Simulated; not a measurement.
## MnS2 (model structure): what the settings do to the optical spectrum

Aim: to see which settings the spectrum of MnS2 (model structure) depends on, and what each costs. The cell was made here by substitution or stacking, whether or not such a phase is known.

Calculated with an electronic-structure code; DFT, PBE+U, plane-wave PAW, default files, scalar-relativistic, independent-particle optical response without local fields.

Most raw output is cut from this account.

**1. The structure**

The cell holds 3 atoms: 1 Mn and 2 S. Its edges and angles: a = 3.597 Å, b = 3.597 Å, c = 28.577 Å, α = 90.0°, β = 90.0°, γ = 60.0°. All O replaced by S in a single layer of MnO2. Vacuum lies along c. The height across the vacuum is the one that the program set for its solve, not the one typed.

**2. Relaxation**

The structure was built or cut out here, so it is relaxed before any spectrum is computed.

This step: DFT, PBE+U, plane-wave PAW, default files, scalar-relativistic, relaxation.

input.yaml

```yaml
crystal:
  lattice:
    - [3.59691489, 0.0, 0.0]
    - [1.79845744, 3.11501967, 0.0]
    - [0.0, 0.0, 17.89689073]
  atoms:
    - { symbol: Mn, position: [0.66666667, 0.66666667, 0.5], spin: 4.0 }
    - { symbol: S, position: [0.0, 0.0, 0.56672283] }
    - { symbol: S, position: [0.33333333, 0.33333333, 0.43327717] }
  periodic: [true, true, false]
magnetization:
  spin_polarized: true
kpoints:
  mp_grid: { grid: [9, 9, 1] }
scf:
  occupations: { method: fermi_dirac, width: 0.05 }
hamiltonian:
  xc: pbe
  pseudopotentials: { kind: paw }
  hubbard: [{ species: Mn, l: d, u_eff: 3.9 }]
output:
  forces: true
  stress: true
relax:
  f_tol: 0.02
  max_steps: 50
  cell: {}
```

Run with:

```console
$ dft run input.yaml --threads 4 --pin off --max-ram 8192MiB --backend cpu --events-out ev --progress --plain --runs-dir out
```

It took 12 s on 4 threads of Intel Xeon 6975P-C (Granite Rapids), shared host; peak memory 0.79 GiB.

With the open boundary the program solves in a cell lengthened to 28.6 Å along the normal; volumes below are of that cell.

Step by step:

| step | energy less that of the first step (eV) | largest force component (eV/Å) | volume (Å³) |
| --- | --- | --- | --- |
| 1 | 0.0000 | 0.6209 | 320.18 |
| 2 | -0.0733 | 0.0691 | 308.33 |
| 3 | -0.0763 | 0.0595 | 305.52 |
| 4 | -0.0781 | 0.0182 | 302.67 |
| 5* | -0.0776 | 0.0180 | 302.67 |
| 5* | -0.0776 | 0.0180 | 302.67 |

Relaxation steps marked * repeat the geometry before them on a plane-wave basis chosen anew for their cell, so energy and pressure can jump there.

The run keeps the 12 symmetry operations that it works with, so distortions that break them were not tested.

| cell as run | before | after | change |
| --- | --- | --- | --- |
| a (Å) | 3.597 | 3.497 | -2.8 % |
| b (Å) | 3.597 | 3.497 | -2.8 % |

The atoms that moved most (Å, along periodic axes as changes of fractional coordinates times the final cell, across vacuum about the mean position):

| atom | dx | dy | dz | length |
| --- | --- | --- | --- | --- |
| S3 | 0.000 | 0.000 | -0.113 | 0.113 |
| S2 | 0.000 | 0.000 | 0.113 | 0.113 |

The relaxed structure:

```xyz
3
Lattice="3.4972 0.0000 0.0000 1.7486 3.0286 0.0000 0.0000 0.0000 28.5765" Properties=species:S:1:pos:R:3
Mn    3.4972    2.0191    8.9484
S     0.0000    0.0000   10.2559
S     1.7486    1.0095    7.6410
```

The relaxation ends with a largest force component of 0.018 eV/Å.

**3. Spectrum**

The spectrum is a sum over vertical transitions between filled and empty bands at the fixed density, so many empty bands are needed.

This step: DFT, PBE+U, plane-wave PAW, default files, scalar-relativistic, independent-particle optical response without local fields.

input.yaml, the sections that differ from step 2:

```yaml
crystal:
  lattice:
    - [3.4971771198, 2.8e-09, 0.0]
    - [1.7485885575, 3.0286442287, 0.0]
    - [0.0, 0.0, 17.61]
  atoms:
    - { symbol: Mn, position: [0.6666666667, 0.6666666667, 0.5], spin: 4.0 }
    - { symbol: S, position: [0.0, 0.0, 0.5742464833] }
    - { symbol: S, position: [0.3333333333, 0.3333333333, 0.4257535167] }
scf:
  occupations: { method: gaussian, width: 0.02 }
output:
  optics:
    e_range: [0, 10]
    de: 0.05
    sigma: 0.1
    nscf_kmesh: { grid: [15, 15, 1] }
    bands: { spectra_wanted_up_to: 10 }
# magnetization, kpoints, hamiltonian: as in step 2
# relax: removed
```

Elapsed: 15 s, on 4 threads; peak memory 1.2 GiB; 57 s of CPU time.

Numbers from this step:

```
magnetization                                         : 3.000 μB
absolute magnetization                                : 4.773 μB
site moments                                          : 3.608, -0.3223, -0.3223 μB
static polarisability along x                         : 12.65 Å
onset (0.5 % absorbance, or the direct gap if higher) : 0.6073 eV
strongest absorbance peak                             : 9.627 eV
peak absorbance                                       : 12.59 %
least direct gap on the mesh                          : 0.6073 eV
bands summed                                          : 37
spectra valid up to                                   : 15.27 eV
program's estimate of the k-sum error in Im epsilon   : 0.05 %
electrons in the f-sum                                : 14.99
```

The absorbance of the free sheet, E ∥ x or y has structure finer than the step of the table below, so its rows give means over 0.25 eV, whole bins alone (the curve runs from 0 to 10 eV). Peaks (eV: height): 1.050: 10.1, 2.600: 7.74, 3.750: 11.8, 5.400: 8.01, 7.100: 9.04, 9.650: 12.5.

Table of absorbance of the free sheet, E ∥ x or y by photon energy; means over each step:

| photon energy (eV) | absorbance of the free sheet, E ∥ x or y (%) |
| --- | --- |
| 0.25 | 3.9e-4 |
| 0.50 | 0.891 |
| 0.75 | 6.94 |
| 1.00 | 9.43 |
| 1.25 | 7.62 |
| 1.50 | 6.59 |
| 1.75 | 5.01 |
| 2.00 | 5.00 |
| 2.25 | 6.64 |
| 2.50 | 7.13 |
| 2.75 | 6.77 |
| 3.00 | 5.52 |
| 3.25 | 4.74 |
| 3.50 | 5.26 |
| 3.75 | 11.0 |
| 4.00 | 9.66 |
| 4.25 | 7.15 |
| 4.50 | 7.15 |
| 4.75 | 6.24 |
| 5.00 | 5.74 |
| 5.25 | 7.10 |
| 5.50 | 7.05 |
| 5.75 | 5.38 |
| 6.00 | 4.23 |
| 6.25 | 2.83 |
| 6.50 | 3.01 |
| 6.75 | 3.14 |
| 7.00 | 7.21 |
| 7.25 | 8.05 |
| 7.50 | 6.69 |
| 7.75 | 6.82 |
| 8.00 | 7.77 |
| 8.25 | 8.70 |
| 8.50 | 9.34 |
| 8.75 | 10.1 |
| 9.00 | 10.8 |
| 9.25 | 10.8 |
| 9.50 | 11.8 |
| 9.75 | 11.4 |

**4. Functional PBEsol**

Another local or semilocal functional on the same cell shows how much of the result is the choice of functional.

This step: DFT, PBEsol+U, plane-wave PAW, default files, scalar-relativistic, independent-particle optical response without local fields.

Changes to input.yaml since step 3:

```diff
@@ -16,3 +16,3 @@
 hamiltonian:
-  xc: pbe
+  xc: pbesol
   pseudopotentials: { kind: paw }
```

Wall time 16 s (4 threads); peak memory 1.1 GiB.

Read-outs, printed or worked out from the files:

```
absolute magnetization                                : 4.754 μB
site moments                                          : 3.597, -0.3191, -0.3191 μB
static polarisability along x                         : 13.12 Å
onset (0.5 % absorbance, or the direct gap if higher) : 0.5905 eV
strongest absorbance peak                             : 9.509 eV
peak absorbance                                       : 12.24 %
least direct gap on the mesh                          : 0.5905 eV
spectra valid up to                                   : 15.09 eV
electrons in the f-sum                                : 15.03
```

The absorbance of the free sheet has structure finer than the step of the table below, so its rows give means over 0.25 eV, whole bins alone (the curve runs from 0 to 10 eV). Peaks (eV: height): base run 1.050: 10.1, 2.600: 7.74, 3.750: 11.8, 5.400: 8.01, 7.100: 9.04, 9.650: 12.5; functional PBEsol 1.050: 10.3, 2.600: 7.82, 3.700: 12.0, 5.400: 7.96, 7.050: 9.55, 9.500: 12.2.

The runs together. Absorbance of the free sheet against photon energy; means over each step:

| photon energy (eV) | base run (%) | functional PBEsol (%) |
| --- | --- | --- |
| 0.25 | 3.9e-4 | 8.7e-4 |
| 0.50 | 0.891 | 1.15 |
| 0.75 | 6.94 | 7.28 |
| 1.00 | 9.43 | 9.56 |
| 1.25 | 7.62 | 7.45 |
| 1.50 | 6.59 | 6.49 |
| 1.75 | 5.01 | 4.93 |
| 2.00 | 5.00 | 4.95 |
| 2.25 | 6.64 | 6.76 |
| 2.50 | 7.13 | 7.56 |
| 2.75 | 6.77 | 6.87 |
| 3.00 | 5.52 | 5.76 |
| 3.25 | 4.74 | 4.96 |
| 3.50 | 5.26 | 6.10 |
| 3.75 | 11.0 | 11.3 |
| 4.00 | 9.66 | 8.75 |
| 4.25 | 7.15 | 7.16 |
| 4.50 | 7.15 | 7.42 |
| 4.75 | 6.24 | 5.80 |
| 5.00 | 5.74 | 5.83 |
| 5.25 | 7.10 | 7.07 |
| 5.50 | 7.05 | 6.95 |
| 5.75 | 5.38 | 5.78 |
| 6.00 | 4.23 | 4.17 |
| 6.25 | 2.83 | 2.90 |
| 6.50 | 3.01 | 3.09 |
| 6.75 | 3.14 | 3.93 |
| 7.00 | 7.21 | 8.43 |
| 7.25 | 8.05 | 7.62 |
| 7.50 | 6.69 | 6.85 |
| 7.75 | 6.82 | 7.41 |
| 8.00 | 7.77 | 8.17 |
| 8.25 | 8.70 | 9.29 |
| 8.50 | 9.34 | 9.77 |
| 8.75 | 10.1 | 10.9 |
| 9.00 | 10.8 | 10.9 |
| 9.25 | 10.8 | 11.3 |
| 9.50 | 11.8 | 12.0 |
| 9.75 | 11.4 | 10.2 |

The static polarisability goes from 12.6 to 13.1 Å, the least direct gap goes from 0.607 to 0.590 eV and the onset goes from 0.607 to 0.590 eV, at about the same cost.

**5. Settings drawn wide**

The geometry of step 3 again, with the starting moments changed.

A run with unusual but legal settings.

This step: DFT, PBE+U, plane-wave PAW, default files, scalar-relativistic, independent-particle optical response without local fields.

input.yaml, the sections that differ from step 4:

```yaml
crystal:
  lattice:
    - [3.4971771198, 2.8e-09, 0.0]
    - [1.7485885575, 3.0286442287, 0.0]
    - [0.0, 0.0, 17.61]
  atoms:
    - { symbol: Mn, position: [0.6666666667, 0.6666666667, 0.5], spin: 4.0 }
    - { symbol: S, position: [0.0, 0.0, 0.5742464833], spin: 1.0 }
    - { symbol: S, position: [0.3333333333, 0.3333333333, 0.4257535167], spin: 1.0 }
hamiltonian:
  xc: pbe
  pseudopotentials: { kind: paw }
  hubbard: [{ species: Mn, l: d, u_eff: 3.9 }]
# magnetization, kpoints, scf, output: as in step 4
```

It took 15 s on 4 threads; peak memory 1.2 GiB.

Read-outs, printed or worked out from the files:

* absolute magnetization: 4.773 μB
* site moments: 3.608, -0.3223, -0.3223 μB
* static polarisability along x: 12.65 Å
* onset (0.5 % absorbance, or the direct gap if higher): 0.6073 eV
* strongest absorbance peak: 9.627 eV
* peak absorbance: 12.59 %
* least direct gap on the mesh: 0.6073 eV
* spectra valid up to: 15.27 eV
* electrons in the f-sum: 14.99

The absorbance of the free sheet has structure finer than the step of the table below, so its rows give means over 0.5 eV, whole bins alone (the curve runs from 0 to 10 eV). Peaks (eV: height): base run 1.05: 10.1, 2.60: 7.74, 3.75: 11.8, 5.40: 8.01, 7.10: 9.04, 9.65: 12.5; settings drawn wide 1.05: 10.1, 2.60: 7.74, 3.75: 11.8, 5.40: 8.01, 7.10: 9.04, 9.65: 12.5.

The runs together. Table of absorbance of the free sheet by photon energy; means over each step:

| photon energy (eV) | base run (%) | settings drawn wide (%) |
| --- | --- | --- |
| 0.5 | 1.85 | 1.85 |
| 1.0 | 8.85 | 8.85 |
| 1.5 | 6.34 | 6.34 |
| 2.0 | 5.33 | 5.33 |
| 2.5 | 7.09 | 7.09 |
| 3.0 | 5.59 | 5.59 |
| 3.5 | 6.37 | 6.37 |
| 4.0 | 9.52 | 9.52 |
| 4.5 | 7.09 | 7.09 |
| 5.0 | 5.85 | 5.85 |
| 5.5 | 6.74 | 6.74 |
| 6.0 | 4.24 | 4.24 |
| 6.5 | 2.88 | 2.88 |
| 7.0 | 6.61 | 6.61 |
| 7.5 | 6.89 | 6.89 |
| 8.0 | 7.71 | 7.71 |
| 8.5 | 9.40 | 9.40 |
| 9.0 | 10.7 | 10.7 |
| 9.5 | 11.7 | 11.7 |

The static polarisability stays at 12.6 Å, the least direct gap stays at 0.607 eV and the onset stays at 0.607 eV, at about the same cost.

**6. Another setting tried**

In this try the input is made faulty on purpose, to show what that does.

input.yaml, the sections that differ from step 5:

```yaml
crystal:
  lattice:
    - [3.4971771198, 2.8e-09, 0.0]
    - [1.7485885575, 3.0286442287, 0.0]
    - [0.0, 0.0, 17.61]
  atoms:
    - { symbol: Mn, position: [0.6666666667, 0.6666666667, 0.5], spin: 4.0 }
    - { symbol: S, position: [0.0, 0.0, 0.5742464833] }
    - { symbol: S, position: [0.3333333333, 0.3333333333, 0.4257535167] }
scf:
  occupations: { method: gaussian, width: 0.02 }
  max_iter: 60
output:
  optics:
    e_range: [0, 10]
    de: 0.05
    sigma: 0.1
    nscf_kmesh: { grid: [15, 15, 1] }
    bands: { spectra_wanted_up_to: 10 }
    scheme: cold
# magnetization, kpoints, hamiltonian: as in step 5
```

The job ended after 0.02 s (4 threads; peak memory 0.031 GiB).

The run ended with an error.

The fault put into the input: cold smearing asked as the line shape (output.optics.scheme = "cold").

The cure is to go back to the base run's input.

**7. Biaxial strain, x -4.0 %, y -4.0 %**

How does the response follow a deformation of the cell?

input.yaml, the sections that differ from step 6:

```yaml
crystal:
  lattice:
    - [3.357290035, 2.7e-09, 0.0]
    - [1.6786450152, 2.9074984595, 0.0]
    - [0.0, 0.0, 17.61]
  atoms:
    - { symbol: Mn, position: [0.6666666667, 0.6666666667, 0.5], spin: 4.0 }
    - { symbol: S, position: [0.0, 0.0, 0.5742464833] }
    - { symbol: S, position: [0.3333333333, 0.3333333333, 0.4257535167] }
scf:
  occupations: { method: gaussian, width: 0.02 }
output:
  optics:
    e_range: [0, 10]
    de: 0.05
    sigma: 0.1
    nscf_kmesh: { grid: [18, 18, 1] }
    bands: { spectra_wanted_up_to: 10 }
# magnetization, kpoints, hamiltonian: as in step 6
```

Run time: 15 s. Hardware: 4 threads; peak memory 1.2 GiB; 57 s of CPU time.

Numbers from this step:

```
absolute magnetization                                : 4.271 μB
site moments                                          : 3.351, -0.2273, -0.2273 μB
static polarisability along x                         : 9.747 Å
onset (0.5 % absorbance, or the direct gap if higher) : 0.8486 eV
strongest absorbance peak                             : 3.635 eV
peak absorbance                                       : 13.38 %
least direct gap on the mesh                          : 0.8486 eV
bands summed                                          : 36
spectra valid up to                                   : 14.13 eV
program's estimate of the k-sum error in Im epsilon   : 0.09 %
electrons in the f-sum                                : 15.12
```

The atoms keep their fractional positions in the strained cell; they aren't relaxed.

The absorbance of the free sheet has structure finer than the step of the table below, so its rows give means over 0.25 eV, whole bins alone (the curve runs from 0 to 10 eV). Peaks (eV: height): base run 1.050: 10.1, 2.600: 7.74, 3.750: 11.8, 5.400: 8.01, 7.100: 9.04, 9.650: 12.5; biaxial strain, x -4.0 %, y -4.0 % 1.350: 12.6, 2.550: 9.14, 3.650: 13.3, 5.300: 8.42, 7.400: 8.91.

The runs together. The absorbance of the free sheet by photon energy; means over each step:

| photon energy (eV) | base run (%) | biaxial strain, x -4.0 %, y -4.0 % (%) |
| --- | --- | --- |
| 0.25 | 3.9e-4 | 0 |
| 0.50 | 0.891 | 0.00505 |
| 0.75 | 6.94 | 1.33 |
| 1.00 | 9.43 | 5.62 |
| 1.25 | 7.62 | 10.8 |
| 1.50 | 6.59 | 8.99 |
| 1.75 | 5.01 | 6.85 |
| 2.00 | 5.00 | 6.35 |
| 2.25 | 6.64 | 6.70 |
| 2.50 | 7.13 | 8.50 |
| 2.75 | 6.77 | 8.79 |
| 3.00 | 5.52 | 7.31 |
| 3.25 | 4.74 | 8.57 |
| 3.50 | 5.26 | 10.8 |
| 3.75 | 11.0 | 11.0 |
| 4.00 | 9.66 | 8.12 |
| 4.25 | 7.15 | 7.68 |
| 4.50 | 7.15 | 8.37 |
| 4.75 | 6.24 | 6.92 |
| 5.00 | 5.74 | 5.10 |
| 5.25 | 7.10 | 7.64 |
| 5.50 | 7.05 | 7.59 |
| 5.75 | 5.38 | 5.99 |
| 6.00 | 4.23 | 5.33 |
| 6.25 | 2.83 | 4.31 |
| 6.50 | 3.01 | 3.63 |
| 6.75 | 3.14 | 3.50 |
| 7.00 | 7.21 | 3.42 |
| 7.25 | 8.05 | 6.58 |
| 7.50 | 6.69 | 7.97 |
| 7.75 | 6.82 | 7.11 |
| 8.00 | 7.77 | 8.04 |
| 8.25 | 8.70 | 8.55 |
| 8.50 | 9.34 | 8.36 |
| 8.75 | 10.1 | 9.28 |
| 9.00 | 10.8 | 10.2 |
| 9.25 | 10.8 | 11.2 |
| 9.50 | 11.8 | 11.1 |
| 9.75 | 11.4 | 11.5 |

The static polarisability goes from 12.6 to 9.75 Å, the least direct gap goes from 0.607 to 0.849 eV and the onset goes from 0.607 to 0.849 eV, at about the same cost.

**8. Sum at the mesh points, 15×15×1**

Without k·p interpolation the sum runs over the mesh points alone, as most programs do it; it is cheaper and noisier.

input.yaml, the sections that differ from step 7:

```yaml
crystal:
  lattice:
    - [3.4971771198, 2.8e-09, 0.0]
    - [1.7485885575, 3.0286442287, 0.0]
    - [0.0, 0.0, 17.61]
  atoms:
    - { symbol: Mn, position: [0.6666666667, 0.6666666667, 0.5], spin: 4.0 }
    - { symbol: S, position: [0.0, 0.0, 0.5742464833] }
    - { symbol: S, position: [0.3333333333, 0.3333333333, 0.4257535167] }
output:
  optics:
    e_range: [0, 10]
    de: 0.05
    sigma: 0.1
    nscf_kmesh: { grid: [15, 15, 1] }
    kdotp_interpolation: "off"
    bands: { spectra_wanted_up_to: 10 }
# magnetization, kpoints, scf, hamiltonian: as in step 7
```

The job ended after 7 s (4 threads; peak memory 0.84 GiB; 26 s of CPU time).

Numbers from this step:

| Item | Value |
| --- | --- |
| absolute magnetization | 4.773 μB |
| site moments | 3.608, -0.3223, -0.3223 μB |
| static polarisability along x | 13.40 Å |
| least direct gap on the mesh | 0.6073 eV |
| bands summed | 37 |
| spectra valid up to | 15.27 eV |
| electrons in the f-sum | 15.02 |

The sum runs over mesh points 0.14 Å⁻¹ apart with no interpolation, so peaks are partly noise of the mesh and static values carry its error.

The absorbance of the free sheet has structure finer than the step of the table below, so its rows give means over 0.25 eV, whole bins alone (the curve runs from 0 to 10 eV). Peaks (eV: height): base run 1.050: 10.1, 2.600: 7.74, 3.750: 11.8, 5.400: 8.01, 7.100: 9.04, 9.650: 12.5; sum at the mesh points, 15×15×1 1.100: 11.3, 1.450: 9.46, 3.750: 11.6, 7.450: 10.2, 8.850: 11.6, 9.250: 12.4, 9.750: 13.2.

The runs together. Table of absorbance of the free sheet by photon energy; means over each step:

| photon energy (eV) | base run (%) | sum at the mesh points, 15×15×1 (%) |
| --- | --- | --- |
| 0.25 | 3.9e-4 | 0.00238 |
| 0.50 | 0.891 | 1.81 |
| 0.75 | 6.94 | 7.08 |
| 1.00 | 9.43 | 8.72 |
| 1.25 | 7.62 | 7.56 |
| 1.50 | 6.59 | 7.29 |
| 1.75 | 5.01 | 4.22 |
| 2.00 | 5.00 | 5.46 |
| 2.25 | 6.64 | 6.62 |
| 2.50 | 7.13 | 6.85 |
| 2.75 | 6.77 | 6.76 |
| 3.00 | 5.52 | 5.63 |
| 3.25 | 4.74 | 4.60 |
| 3.50 | 5.26 | 5.63 |
| 3.75 | 11.0 | 10.7 |
| 4.00 | 9.66 | 9.89 |
| 4.25 | 7.15 | 7.01 |
| 4.50 | 7.15 | 7.20 |
| 4.75 | 6.24 | 6.07 |
| 5.00 | 5.74 | 5.84 |
| 5.25 | 7.10 | 7.24 |
| 5.50 | 7.05 | 6.88 |
| 5.75 | 5.38 | 5.47 |
| 6.00 | 4.23 | 4.11 |
| 6.25 | 2.83 | 2.90 |
| 6.50 | 3.01 | 2.95 |
| 6.75 | 3.14 | 3.15 |
| 7.00 | 7.21 | 7.63 |
| 7.25 | 8.05 | 6.72 |
| 7.50 | 6.69 | 8.08 |
| 7.75 | 6.82 | 6.30 |
| 8.00 | 7.77 | 7.65 |
| 8.25 | 8.70 | 8.88 |
| 8.50 | 9.34 | 9.25 |
| 8.75 | 10.1 | 10.3 |
| 9.00 | 10.8 | 10.1 |
| 9.25 | 10.8 | 11.9 |
| 9.50 | 11.8 | 10.6 |
| 9.75 | 11.4 | 12.2 |

The static polarisability goes from 12.6 to 13.4 Å and the least direct gap stays at 0.607 eV, in 47 % of the base run's time.

**9. The ladder**

Missteps, static runs and runs along another axis are left out of this table.

Times are for 4 threads of Intel Xeon 6975P-C (Granite Rapids), shared host. The runs compared:

| no. | run | static polarisability along x (Å) | least direct gap on the mesh (eV) | time | memory (GiB) |
| --- | --- | --- | --- | --- | --- |
| 1 | spectrum | 12.65 | 0.6073 | 15 s | 1.2 |
| 2 | functional PBEsol | 13.12 | 0.5905 | 16 s | 1.1 |
| 3 | settings drawn wide | 12.65 | 0.6073 | 15 s | 1.2 |
| 4 | biaxial strain, x -4.0 %, y -4.0 % | 9.747 | 0.8486 | 15 s | 1.2 |
| 5 | sum at the mesh points, 15×15×1 (k not converged) | 13.40 | 0.6073 | 7 s | 0.84 |

**10. Summary of results**

```yaml
static_polarisability_along_x: 12.6 Å
onset_0p5_absorbance_or_the_direct_gap_if_higher: 0.607 eV
strongest_absorbance_peak: 9.63 eV
peak_absorbance: 12.6 %
```

**Reading.** The static polarisability, missteps apart, moves most in “biaxial strain, x -4.0 %, y -4.0 %” (-23 %), “sum at the mesh points, 15×15×1” (+6 %) and “functional PBEsol” (+4 %). It changes by under 1 % in “settings drawn wide”. Lines 0.1 eV wide carry a tail of absorption under the direct gap, past the threshold already at 0.51 eV. Across the runs of step 9 the static polarisability along x runs from 9.75 Å (biaxial strain, x -4.0 %, y -4.0 %) to 13.4 Å (sum at the mesh points, 15×15×1 (k not converged)), while the wall time spans a factor of 2.3. Excitons and phonon-assisted transitions are missing, and so are local fields. In the base run ε includes the program's bounded estimate of what the bands above those summed add. The magnetic state comes from one start and need not be the lowest. In the base run the cell is 17.6 Å high, and the in-plane polarisability is (ε − 1) times that height over 4π; a run in another cell uses its own height.

[Logs are printed without paths, hosts, clocks, repeated set-up lines and the standing remarks that a program may print on its own settings, such as how far it seeks lower states.]

[Hosts, paths, dates, database ids (printed as entryN), source tags and the programs' standing remarks are cut or masked in the printed files.]
